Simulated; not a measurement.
## B_i (void) in Si3N4 (P6_3/m), charge 0

Wanted: the geometry of B_i (void) at charge 0 in Si3N4 (P6_3/m), and the states that it brings. We take a cell of 126 host atoms with 1 B put in.

Main program and level: unnamed code; plane-wave PAW DFT, PBEsol; relaxation and single points of a defect supercell.

## Step 1: The starting structure

The cell holds 127 atoms: 54 Si, 72 N and 1 B. Cell: a = 13.206 Å, b = 13.206 Å, c = 8.731 Å, α = 90.0°, β = 90.0°, γ = 120.0°. It derives from Si3N4 (space group P6_3/m). Nearest the centre at fractional (0.000, 1.000, 0.667): B127 at 0.00 Å, N121 at 2.52 Å, N117 at 2.52 Å, N112 at 2.52 Å, N76 at 2.52 Å, N69 at 2.52 Å, N84 at 2.52 Å, Si102 at 2.79 Å.

The host's dielectric constants go in as inputs: (4.29, 4.29, 4.37) for the electrons alone, (8.29, 8.29, 8.25) with the ions, from a response run on this crystal (DFPT, PBEsol) at that run's own cell.

The cell's shortest repeat is 8.7 Å.

The run is spin-polarised, with the moment locked to 1 μB.

## Step 2: Geometry, PBEsol

Each atom starts 0.05 Å or so off its site in a random direction: a symmetric start keeps its symmetry, and would miss off-centre moves and Jahn–Teller distortions. Forces are taken at one point at (¼, ¼, ¼). The electron count is odd, so at least one spin is unpaired; this run locks the moment at 1 μB.

q0_M1.relax/input.yaml reads:

```yaml
crystal:
  lattice:
    - [11.43668588, 6.60297367, 0.0]
    - [-11.43668588, 6.60297367, 0.0]
    - [0.0, 0.0, 2.91025578]
  atoms:
    - { symbol: Si, position: [0.01950046, 0.80655545, 0.75] }
    - { symbol: Si, position: [0.3528338, 0.47322211, 0.75] }
    - { symbol: Si, position: [0.68616713, 0.13988878, 0.75] }
    - { symbol: Si, position: [0.21294502, 0.01950046, 0.25] }
    - { symbol: Si, position: [0.54627835, 0.68616713, 0.25] }
    - { symbol: Si, position: [0.87961168, 0.3528338, 0.25] }
    - { symbol: Si, position: [0.13988878, 0.45372165, 0.25] }
    - { symbol: Si, position: [0.47322211, 0.12038832, 0.25] }
    - { symbol: Si, position: [0.80655545, 0.78705498, 0.25] }
    - { symbol: Si, position: [0.19344455, 0.21294502, 0.75] }
    - { symbol: Si, position: [0.52677789, 0.87961168, 0.75] }
    - { symbol: Si, position: [0.86011122, 0.54627835, 0.75] }
    - { symbol: Si, position: [0.12038832, 0.6471662, 0.75] }
    - { symbol: Si, position: [0.45372165, 0.31383287, 0.75] }
    - { symbol: Si, position: [0.78705498, 0.98049954, 0.75] }
    - { symbol: Si, position: [0.31383287, 0.86011122, 0.25] }
    - { symbol: Si, position: [0.6471662, 0.52677789, 0.25] }
    - { symbol: Si, position: [0.98049954, 0.19344455, 0.25] }
    - { symbol: "N", position: [0.0, 0.66666667, 0.75] }
    - { symbol: "N", position: [0.33333333, 0.33333333, 0.75] }
    - { symbol: "N", position: [0.66666667, 0.0, 0.75] }
    - { symbol: "N", position: [0.0, 0.33333333, 0.25] }
    - { symbol: "N", position: [0.33333333, 0.0, 0.25] }
    - { symbol: "N", position: [0.66666667, 0.66666667, 0.25] }
    - { symbol: "N", position: [0.21345843, 0.45653274, 0.75] }
    - { symbol: "N", position: [0.54679176, 0.12319941, 0.75] }
    - { symbol: "N", position: [0.8801251, 0.78986608, 0.75] }
    - { symbol: "N", position: [0.09025902, 0.8801251, 0.25] }
    - { symbol: "N", position: [0.42359235, 0.54679176, 0.25] }
    - { symbol: "N", position: [0.75692569, 0.21345843, 0.25] }
    - { symbol: "N", position: [0.12319941, 0.57640765, 0.25] }
    - { symbol: "N", position: [0.45653274, 0.24307431, 0.25] }
    - { symbol: "N", position: [0.78986608, 0.90974098, 0.25] }
    - { symbol: "N", position: [0.21013392, 0.09025902, 0.75] }
    - { symbol: "N", position: [0.54346726, 0.75692569, 0.75] }
    - { symbol: "N", position: [0.87680059, 0.42359235, 0.75] }
    - { symbol: "N", position: [0.1198749, 0.21013392, 0.25] }
    - { symbol: "N", position: [0.45320824, 0.87680059, 0.25] }
    - { symbol: "N", position: [0.78654157, 0.54346726, 0.25] }
    - { symbol: "N", position: [0.24307431, 0.78654157, 0.75] }
    - { symbol: "N", position: [0.57640765, 0.45320824, 0.75] }
    - { symbol: "N", position: [0.90974098, 0.1198749, 0.75] }
  supercell: [1, 1, 3]
  defects: [{ interstitial: { symbol: B, position: [0.0, 1.0, 0.666667] } }]
basis:
  ecutwfc: 420
  xc_grid: 2
hamiltonian:
  xc: pbesol
  pseudopotentials: { kind: paw, paw: { folder: soft_1 }, xc_functional: pbe }
kpoints:
  mp_grid: { grid: [1, 1, 1], shift: [0.25, 0.25, 0.25] }
magnetization:
  spin_polarized: true
  initial_magnetization: 1
  spin_locking: { lock_magnetization: hard }
scf:
  occupations: { method: fixed }
  max_iter: 100
output:
  forces: true
  charged_corrections: { epsilon: [4.29, 4.29, 4.37], static_epsilon: [8.29, 8.29, 8.25] }
relax:
  f_tol: 0.02
  max_steps: 80
  random_displacement: { amplitude: 0.05, seed: 6139 }
checkpoint:
  write: "../q0_M1.relax.run"
  compress: false
  write_wavefunctions: true
  write_every: 100000
```

Launch:

```sh
> dft run input.yaml --threads 4 --pin off --max-ram 15073MiB --backend cpu --events-out ev --progress --plain --runs-dir out
```

Numbers of over 12 decimals in the logs are rounded to 6 here.

The log of the run:

```text
[... repeated set-up lines and file paths are left out, and long positions are rounded to six places ...]
Engine: dft, aarch64-unknown-linux-gnu
Pseudopotentials: kind: paw
Pseudopotential: Si, paw, valence charge 4, recommended cutoff 420 eV (normal), soft_1/Si.paw
Pseudopotential: N, paw, valence charge 5, recommended cutoff 420 eV (normal), soft_1/N.paw
Pseudopotential: B, paw, valence charge 3, recommended cutoff 420 eV (normal), soft_1/B.paw
Functional definition: PBEsol
  exchange = pbesol_x
  correlation = pbesol_c
Crystal: 127 atoms, lattice volume = 1318.628 Å³
Basis set: ecut = 420 eV, 25805 PW (Γ), exchange–correlation on 180×180×120 points (8 copies of the dense FFT grid, shifted against one another)
Bands: 417, of which v1, the nominal top of the filled ones, is band 290 counted from 1 (289 counted from 0)
Symmetry: 1 space group operations
k-points: 1
Non-local potential: Si, projectors of the file, l = 0: 2, l = 1: 2, l = 2: 1
Non-local potential: N, projectors of the file, l = 0: 2, l = 1: 2, l = 2: 1
Non-local potential: B, projectors of the file, l = 0: 2, l = 1: 2, l = 2: 1
PAW form: soft (Blöchl's): semilocal exchange-correlation on the pseudo side does not see the compensation charge
PAW frozen core: Si, regenerated for the run's functional, and the local potential with it (the file was generated under x = pbe(κ = 0.804, μ = 0.219515), c = pbe(β = 0.066725))
PAW frozen core: N, regenerated for the run's functional, and the local potential with it (the file was generated under x = pbe(κ = 0.804, μ = 0.219515), c = pbe(β = 0.066725))
PAW frozen core: B, regenerated for the run's functional, and the local potential with it (the file was generated under x = pbe(κ = 0.804, μ = 0.219515), c = pbe(β = 0.066725))
PAW one-centre angular grid: Si, 110 points (default); XC on 64 Gauss nodes
PAW one-centre angular grid: N, 110 points (default); XC on 64 Gauss nodes
PAW one-centre angular grid: B, 110 points (default); XC on 64 Gauss nodes
Initial density: superposition of atomic densities (chi_scale 0.1, normalization cell, long waves kept (reshape's long-wave potential 0.14 eV rms))
Starting moments: Σ|m| = 1 μB on 127 of 127 sites
Initial wavefunctions: pseudopotential atomic-orbital guess
Functional: x = pbesol(κ = 0.804, μ = 0.123457), c = pbesol(β = 0.046)
SCF iter   1: F=—  HF=-61200.880017 eV  |F-HF|=—  |Δ(HF+E_count)|=         —  Δρ=7.40e-2 (↑7.37e-2 ↓7.40e-2)  dr2=3.01e2  dr2_m=1.80e-1  M=1.000 μB ∫|m|=1.024 μB  β_m=0.30  ethr=3.10e-3  ⟨swp⟩=6.0  Hψ=3314  notcnv=0  defer=250
preconditioner: auto → Resta (q_TF=auto, 2.379 Å⁻¹)  ε∞=3.6  [insulator: Δε(μ)=0.453 eV  Ē_g=15.295 eV  n_scr=282 (ndim 8)  ℏωp=24.6 eV  f_vac=0.008  ε∞_Penn≈3.6]
spin=Collinear: Resta preconditioning applied to the charge; magnetization (m = ρ↑ − ρ↓) channel mixes plain (no charge-response kernel on spin).
SCF iter   2: F=—  HF=-61128.130078 eV  |F-HF|=—  |Δ(HF+E_count)|=    7.27e1  Δρ=3.79e-2 (↑3.78e-2 ↓3.79e-2)  dr2=7.65e1  dr2_m=9.96e-2  M=1.000 μB ∫|m|=1.021 μB  β_m=0.44  ethr=3.10e-3  ⟨swp⟩=3.0  Hψ=1438  notcnv=0  defer=250
SCF iter   3: F=—  HF=-61106.620404 eV  |F-HF|=—  |Δ(HF+E_count)|=    2.15e1  Δρ=1.40e-2 (↑1.40e-2 ↓1.39e-2)  dr2=5.24e0  dr2_m=1.38e-2  M=1.000 μB ∫|m|=1.077 μB  β_m=0.70  ethr=3.10e-3  ⟨swp⟩=3.0  Hψ=1303  notcnv=0  defer=250
SCF iter   4: F=—  HF=-61105.746629 eV  |F-HF|=—  |Δ(HF+E_count)|=   8.74e-1  Δρ=1.36e-3 (↑1.36e-3 ↓1.35e-3)  dr2=1.12e-1  dr2_m=8.53e-5  M=1.000 μB ∫|m|=1.066 μB  β_m=0.76  ethr=9.05e-4  ⟨swp⟩=3.0  Hψ=730  notcnv=0  defer=251
SCF iter   5: F=—  HF=-61105.782033 eV  |F-HF|=—  |Δ(HF+E_count)|=   3.54e-2  Δρ=6.77e-4 (↑6.64e-4 ↓6.77e-4)  dr2=2.41e-2  dr2_m=2.60e-5  M=1.000 μB ∫|m|=1.052 μB  β_m=0.82  ethr=1.93e-5  ⟨swp⟩=2.5  Hψ=1160  notcnv=0  defer=251
SCF iter   6: F=—  HF=-61105.791543 eV  |F-HF|=—  |Δ(HF+E_count)|=   9.51e-3  Δρ=3.59e-4 (↑3.54e-4 ↓3.59e-4)  dr2=7.51e-3  dr2_m=2.19e-6  M=1.000 μB ∫|m|=1.048 μB  β_m=0.80  ethr=4.16e-6  ⟨swp⟩=2.5  Hψ=1254  notcnv=0  defer=251
SCF iter   7: F=—  HF=-61105.793436 eV  |F-HF|=—  |Δ(HF+E_count)|=   1.89e-3  Δρ=8.12e-5 (↑8.01e-5 ↓8.12e-5)  dr2=6.35e-4  dr2_m=2.17e-7  M=1.000 μB ∫|m|=1.047 μB  β_m=0.90  ethr=1.30e-6  ⟨swp⟩=2.0  Hψ=1122  notcnv=0  defer=251
SCF iter   8: F=—  HF=-61105.794294 eV  |F-HF|=—  |Δ(HF+E_count)|=   8.58e-4  Δρ=5.05e-5 (↑5.05e-5 ↓5.03e-5)  dr2=1.67e-4  dr2_m=6.70e-8  M=1.000 μB ∫|m|=1.047 μB  β_m=0.83  ethr=1.10e-7  ⟨swp⟩=2.0  Hψ=1169  notcnv=0  defer=251
SCF iter   9: F=—  HF=-61105.794376 eV  |F-HF|=—  |Δ(HF+E_count)|=   8.12e-5  Δρ=1.67e-5 (↑1.67e-5 ↓1.66e-5)  dr2=1.66e-5  dr2_m=1.18e-8  M=1.000 μB ∫|m|=1.047 μB  β_m=0.80  ethr=2.89e-8  ⟨swp⟩=2.0  Hψ=1165  notcnv=0  defer=251
SCF iter  10: F=-61105.794393 eV  HF=-61105.794392 eV  |F-HF|=1.16e-6  |Δ(HF+E_count)|=   1.62e-5  Δρ=3.78e-6 (↑3.72e-6 ↓3.78e-6)  dr2=9.34e-7  dr2_m=1.36e-9  M=1.000 μB ∫|m|=1.047 μB  ethr=1.73e-9  ⟨swp⟩=4.0  Hψ=2170  notcnv=0
SCF 1 converged in 10 iterations: F = -61105.794393 eV  dr2 = 9.34e-7
  greatest PAW one-centre occupation: 0.798 electrons in one spin orbital (limit 2), on the N atom at site 63 (counted from 0), in its partial waves of l = 0
relax step   1: F+E_penalty+E_count = -61105.79439292 eV  Δ(F+E_penalty+E_count) = +0.000e0 eV  max|allowed force component| = 3.266e0 eV/Å  Δτ_max = 0.0000 Å  (10 SCF iters, dr2 threshold 1.00e-5 eV, accepted)
[... the SCF cycles and remarks between the steps are left out from here to the last step ...]
relax step   2: F+E_penalty+E_count = -61108.81186642 eV  Δ(F+E_penalty+E_count) = -3.017e0 eV  max|allowed force component| = 1.914e0 eV/Å  Δτ_max = 0.0630 Å  (6 SCF iters, dr2 threshold 1.00e-4 eV, accepted)
relax step   3: F+E_penalty+E_count = -61110.44346885 eV  Δ(F+E_penalty+E_count) = -1.632e0 eV  max|allowed force component| = 1.348e-1 eV/Å  Δτ_max = 0.2000 Å  (7 SCF iters, dr2 threshold 1.00e-4 eV, accepted)
relax step   4: F+E_penalty+E_count = -61110.46414585 eV  Δ(F+E_penalty+E_count) = -2.068e-2 eV  max|allowed force component| = 4.050e-2 eV/Å  Δτ_max = 0.1620 Å  (8 SCF iters, dr2 threshold 1.14e-6 eV, accepted)
SCF iter   1: F=—  HF=-61110.464817 eV  |F-HF|=—  |Δ(HF+E_count)|=         —  Δρ=4.36e-4 (↑4.36e-4 ↓1.59e-4)  dr2=1.72e-3  dr2_m=5.98e-4  M=1.000 μB ∫|m|=1.046 μB  β_m=0.30  ethr=2.69e-6  ⟨swp⟩=5.5  Hψ=1602  notcnv=0  defer=251
SCF iter   2: F=—  HF=-61110.465153 eV  |F-HF|=—  |Δ(HF+E_count)|=   3.36e-4  Δρ=3.19e-4 (↑3.19e-4 ↓1.14e-4)  dr2=9.12e-4  dr2_m=3.17e-4  M=1.000 μB ∫|m|=1.046 μB  β_m=0.65  ethr=2.98e-7  ⟨swp⟩=2.0  Hψ=916  notcnv=0  defer=251
SCF iter   3: F=—  HF=-61110.465573 eV  |F-HF|=—  |Δ(HF+E_count)|=   4.20e-4  Δρ=3.32e-5 (↑3.32e-5 ↓2.64e-5)  dr2=4.38e-5  dr2_m=6.41e-7  M=1.000 μB ∫|m|=1.046 μB  β_m=0.62  ethr=1.58e-7  ⟨swp⟩=3.0  Hψ=984  notcnv=0  defer=245
SCF iter   4: F=—  HF=-61110.465100 eV  |F-HF|=—  |Δ(HF+E_count)|=   4.73e-4  Δρ=1.18e-5 (↑1.18e-5 ↓1.10e-5)  dr2=7.50e-6  dr2_m=1.45e-7  M=1.000 μB ∫|m|=1.046 μB  β_m=0.81  ethr=7.56e-9  ⟨swp⟩=2.0  Hψ=1107  notcnv=0  defer=244
SCF iter   5: F=—  HF=-61110.465101 eV  |F-HF|=—  |Δ(HF+E_count)|=   1.22e-6  Δρ=4.09e-6 (↑3.83e-6 ↓4.09e-6)  dr2=9.42e-7  dr2_m=1.00e-8  M=1.000 μB ∫|m|=1.046 μB  β_m=0.80  ethr=1.29e-9  ⟨swp⟩=2.5  Hψ=960  notcnv=0  defer=244
SCF iter   6: F=—  HF=-61110.465102 eV  |F-HF|=—  |Δ(HF+E_count)|=   2.28e-7  Δρ=1.75e-6 (↑1.75e-6 ↓1.70e-6)  dr2=1.51e-7  dr2_m=2.88e-9  M=1.000 μB ∫|m|=1.046 μB  β_m=0.84  ethr=1.63e-10  ⟨swp⟩=2.5  Hψ=1168  notcnv=0  defer=244
SCF iter   7: F=-61110.465102 eV  HF=-61110.465102 eV  |F-HF|=1.04e-8  |Δ(HF+E_count)|=   7.54e-8  Δρ=6.98e-7 (↑6.98e-7 ↓6.70e-7)  dr2=2.65e-8  dr2_m=5.10e-10  M=1.000 μB ∫|m|=1.046 μB  ethr=1.73e-11  ⟨swp⟩=4.0  Hψ=2173  notcnv=0
SCF 5 converged in 7 iterations: F = -61110.465102 eV  dr2 = 2.65e-8
relax step   5: F+E_penalty+E_count = -61110.46510175 eV  Δ(F+E_penalty+E_count) = -9.559e-4 eV  max|allowed force component| = 6.090e-3 eV/Å  Δτ_max = 0.0260 Å  (7 SCF iters, accepted)
NSCF: frozen V_eff on 1 k-points
the band table was solved once a step of the walk had ended and its energy, with any forces and stress, was formed, with the checks that follow a solve (4449 applications of the Hamiltonian). They found nothing against the state; [...]
SCF converged after 7 iterations
Stability checked in part: among states of this total moment the steps that led to this state did not find it unstable. No probe was made; neither looks for a lower state of another moment (fixed_total_moment; see scf.lower_state_search)
Magnetization: 1.0000 μB (290.0000 up, 289.0000 down)
Absolute magnetization: 1.0472 μB (∫|ρ↑−ρ↓|, with the PAW one-centre terms)
Spin contamination: 0.0033 ħ² per cell (⟨S²⟩ above its minimum at these occupations)
Per-site moments (μB) at R_I (Å): [(0.000350179, 0.714616), (1.674829589159936e-5, 0.715080), (5.7897098113396834e-5, 0.715034), [... 124 left out ...]
Free energy (F): -61110.465102 eV
Harris-Foulkes:  -61110.465102 eV  (|F-HF|=1.04e-8)
Internal energy: -61110.465102 eV  (E = F + TS)
E sigma→0 (E₀):  -61110.465102 eV
Fermi energy:    10.755184 (↑ 10.755184, ↓ 8.587312) eV
--- Per-component energies (eV) ---
  E_band       = 538.715646
  E_kinetic    = 11988.206624
  E_local      = -18003.249705  (includes V_loc(G=0)·N_el)
  E_nonlocal   = 3684.830958
  E_hartree    = 6317.726110
  E_xc         = -7403.641198
  E_vxc        = -8166.500390  (∫ρ·V_xc dr)
  E_paw        = -35869.565375  (= ΣΔE_a)
  E_vpaw       = -1600.087564  (= ΣTr[D̂ρ^β])
  E_aug_tail   = 0.064452  (compensation charges beyond the density's cutoff)
  E_ewald      = -21828.579072
  E_core_change = 3.742103  (= ΣΔE_core)
  E_smearing   = -0.000000  (= −TS)
  E_closure    = -0.000000  (closes the sum)
  Σ components = -61110.465102   (vs F -61110.465102, Δ=0.00e0)
--- Forces (eV/Å), atoms counted from 1 ---
  atom   1  Si     0.00096896    -0.00054465     0.00086885
  atom   2  Si    -0.00092399    -0.00172384    -0.00040979
  [... 66 atoms left out ...]
  atom  69  N      0.00593840     0.00023948    -0.00205467
  [... 6 atoms left out ...]
  atom  76  N     -0.00282676    -0.00047990    -0.00119369
  [... 7 atoms left out ...]
  atom  84  N     -0.00016903     0.00016990    -0.00081854
  [... 3 atoms left out ...]
  atom  88  Si    -0.00153084    -0.00303742    -0.00128359
  [... 4 atoms left out ...]
  atom  93  Si    -0.00466140     0.00120681    -0.00134255
  [... 8 atoms left out ...]
  atom 102  Si     0.00057477    -0.00447844     0.00008532
  [... 9 atoms left out ...]
  atom 112  N     -0.00129394     0.00184413    -0.00120860
  [... 4 atoms left out ...]
  atom 117  N      0.00608961    -0.00344222    -0.00088955
  [... 3 atoms left out ...]
  atom 121  N     -0.00321471     0.00203577     0.00082065
  [... 5 atoms left out ...]
  atom 127  B     -0.00027089     0.00090067     0.00246695
  max |Σ_I F_I| component: 9.42e-5 eV/Å
--- Band table (eV) ---
  k-point 0 ↑: bands = ["-9.7724", "-9.6063", "-9.5919", "-9.1341", [... 409 left out ...] "17.2285", "17.2409", "17.2435", "17.2650"]
  k-point 0 ↓: bands = ["-9.7694", "-9.6026", "-9.5905", "-9.1310", [... 409 left out ...] "17.2375", "17.2531", "17.2574", "17.2725"]
--- Relaxed structure (5 steps of the walk, 5 accepted, 0 SCFs on fresh bases) ---
  F+E_penalty+E_count = -61110.46510175 eV   max|allowed force component| = 6.090e-3 eV/Å
  atoms:
    - { symbol: Si, position: [0.019882, 0.806636, 0.249521] }
    - { symbol: Si, position: [0.353040, 0.473210, 0.249643] }
    [... 66 atoms left out ...]
    - { symbol: N, position: [0.877964, 0.784663, 0.584161] }
    [... 6 atoms left out ...]
    - { symbol: N, position: [0.215526, 0.093124, 0.584151] }
    [... 7 atoms left out ...]
    - { symbol: N, position: [0.907033, 0.122161, 0.584174] }
    [... 3 atoms left out ...]
    - { symbol: Si, position: [0.214226, 0.019916, 0.750930] }
    [... 4 atoms left out ...]
    - { symbol: Si, position: [0.806038, 0.785946, 0.750944] }
    [... 8 atoms left out ...]
    - { symbol: Si, position: [0.980232, 0.194105, 0.750955] }
    [... 9 atoms left out ...]
    - { symbol: N, position: [0.093288, 0.877761, 0.748835] }
    [... 4 atoms left out ...]
    - { symbol: N, position: [0.784750, 0.906852, 0.748853] }
    [... 3 atoms left out ...]
    - { symbol: N, position: [0.122367, 0.215339, 0.748849] }
    [... 5 atoms left out ...]
    - { symbol: B, position: [0.000111, -7.25034779497778e-5, 0.665787] }
```

Elapsed: 4.7 min, on 4 threads of Arm Neoverse V2, shared host; peak memory 5.6 GiB; 18 min of CPU time.

Relaxation path:

```
step  energy less that of the first step (eV)  largest force component (eV/Å)
   1                                   0.0000                          3.2657
   2                                  -3.0175                          1.9142
   3                                  -4.6491                          0.1348
   4                                  -4.6698                          0.0405
   5                                  -4.6707                          0.0061
```

The atoms that moved most (Å, from the sites as typed, ahead of the random displacement, the mean shift of all atoms taken out):

```
atom      dx      dy      dz  length
N117  -0.027  -0.054  -0.009   0.061
 N76   0.027   0.054   0.009   0.061
N112   0.060   0.004  -0.009   0.061
N121  -0.033   0.050  -0.009   0.060
 N69   0.033  -0.049   0.009   0.060
 N84  -0.059  -0.004   0.009   0.060
Si43   0.013  -0.002  -0.010   0.017
Si57  -0.008  -0.011  -0.010   0.017
```

The largest force component ends at 0.0061 eV/Å, within the tolerance of 0.02 eV/Å. The energy fell by 4.67 eV, counted from the randomly displaced start.

Neighbours of B127 at the end:

```csv
atom,distance (Å)
N69,2.570
N84,2.571
N76,2.572
N112,2.574
N117,2.575
N121,2.575
Si43,2.802
Si57,2.802
Si52,2.803
Si93,2.804
Si102,2.805
Si88,2.806
```

[end of part 1 of 2]

[Logs are printed without paths, hosts, clocks, repeated set-up lines and the standing remarks that a program may print on its own settings, such as how far it seeks lower states.]

[Hosts, paths, dates, database ids (printed as entryN), source tags and the programs' standing remarks are cut or masked in the printed files.]

[A defect's name tells the site on which it was built; relaxed atoms can leave that site.]

[For some hosts the program warned that the k-mesh of the response run may be too coarse for force constants and the static dielectric constant; such warnings are not shown here.]
